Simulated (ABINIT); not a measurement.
SiC (F-43m), treated twice.

It takes space group F-43m (No. 216, cubic). Conventional cell: a = 4.358 Å, b = 4.358 Å, c = 4.358 Å, α = 90.00°, β = 90.00°, γ = 90.00°. Si has 4 C at 1.89 Å nearest. Nearest to C lie 4 Si at 1.89 Å. Farther neighbours are not listed.

```xyz
2
Lattice="0.0000 2.1790 2.1790 2.1790 0.0000 2.1790 2.1790 2.1790 0.0000" Properties=species:S:1:pos:R:3 pbc="T T T"
Si    0.0000    0.0000    0.0000
C     1.0895    1.0895    1.0895
```

The cell and positions come from the Crystallography Open Database and are kept as given unless a step says otherwise.

The first (ABINIT, G0W0 on PBE, norm-conserving files, 8×8×8 mesh, 117 bands, screening to 244.9 eV, Godby-Needs plasmon pole) moved the gap on the mesh from 1.36 eV to 2.11 eV.

What gap does the second give (ABINIT, G0W0 on PBE, norm-conserving files, 8×8×8 mesh, 117 bands, screening to 244.9 eV, contour deformation)?

2.17 eV, that is +0.07 eV from the first. These two treatments agree here; that need not hold for other pole counts or grids.

Measured cost of this study's runs, whether or not they are used above (ABINIT, PBE, SiC, 2 atoms, k-mesh 8×8×8, cutoff 37 Ha), all on 8 MPI ranks of Arm Neoverse V2, shared host:

| run | bands | screening cutoff | frequencies | wall time |
| --- | --- | --- | --- | --- |
| SCF | – | – | – | 2.5 s |
| states at fixed density | 125 | – | – | 12 s |
| screening | 117 | 9 Ha | plasmon pole | 93 s |
| G0W0 self-energy | 117 | 9 Ha | plasmon pole | 15 min |
| screening | 117 | 9 Ha | – | 2.7 min |
| G0W0 self-energy | 117 | 9 Ha | contour deformation | 10 min |

Each time is that of one step. Some steps read the files of earlier runs, which need not all be listed here.

[Paths, hosts, dates, memory and timing lines, banners, echoed tables and standing remarks are left out of the program output.]

[Logs are printed without paths, hosts, clocks, repeated set-up lines and the standing remarks that a program may print on its own settings, such as how far it seeks lower states.]

[Runs of the session that timed out or met a known fault of the program may be left out.]

[Hosts, paths, dates, database ids (printed as entryN), source tags and the programs' standing remarks are cut or masked in the printed files.]

[G0W0 gaps are taken among the corrected bands and points alone; a level outside them can change the order at an edge.]

[Where the unnamed code stands beside ABINIT at settings called matched, ABINIT's density can come from a denser mesh and the files from another edition; pairs whose starting gaps differed by over 0.03 eV were left out, so agreement reads better than it is.]
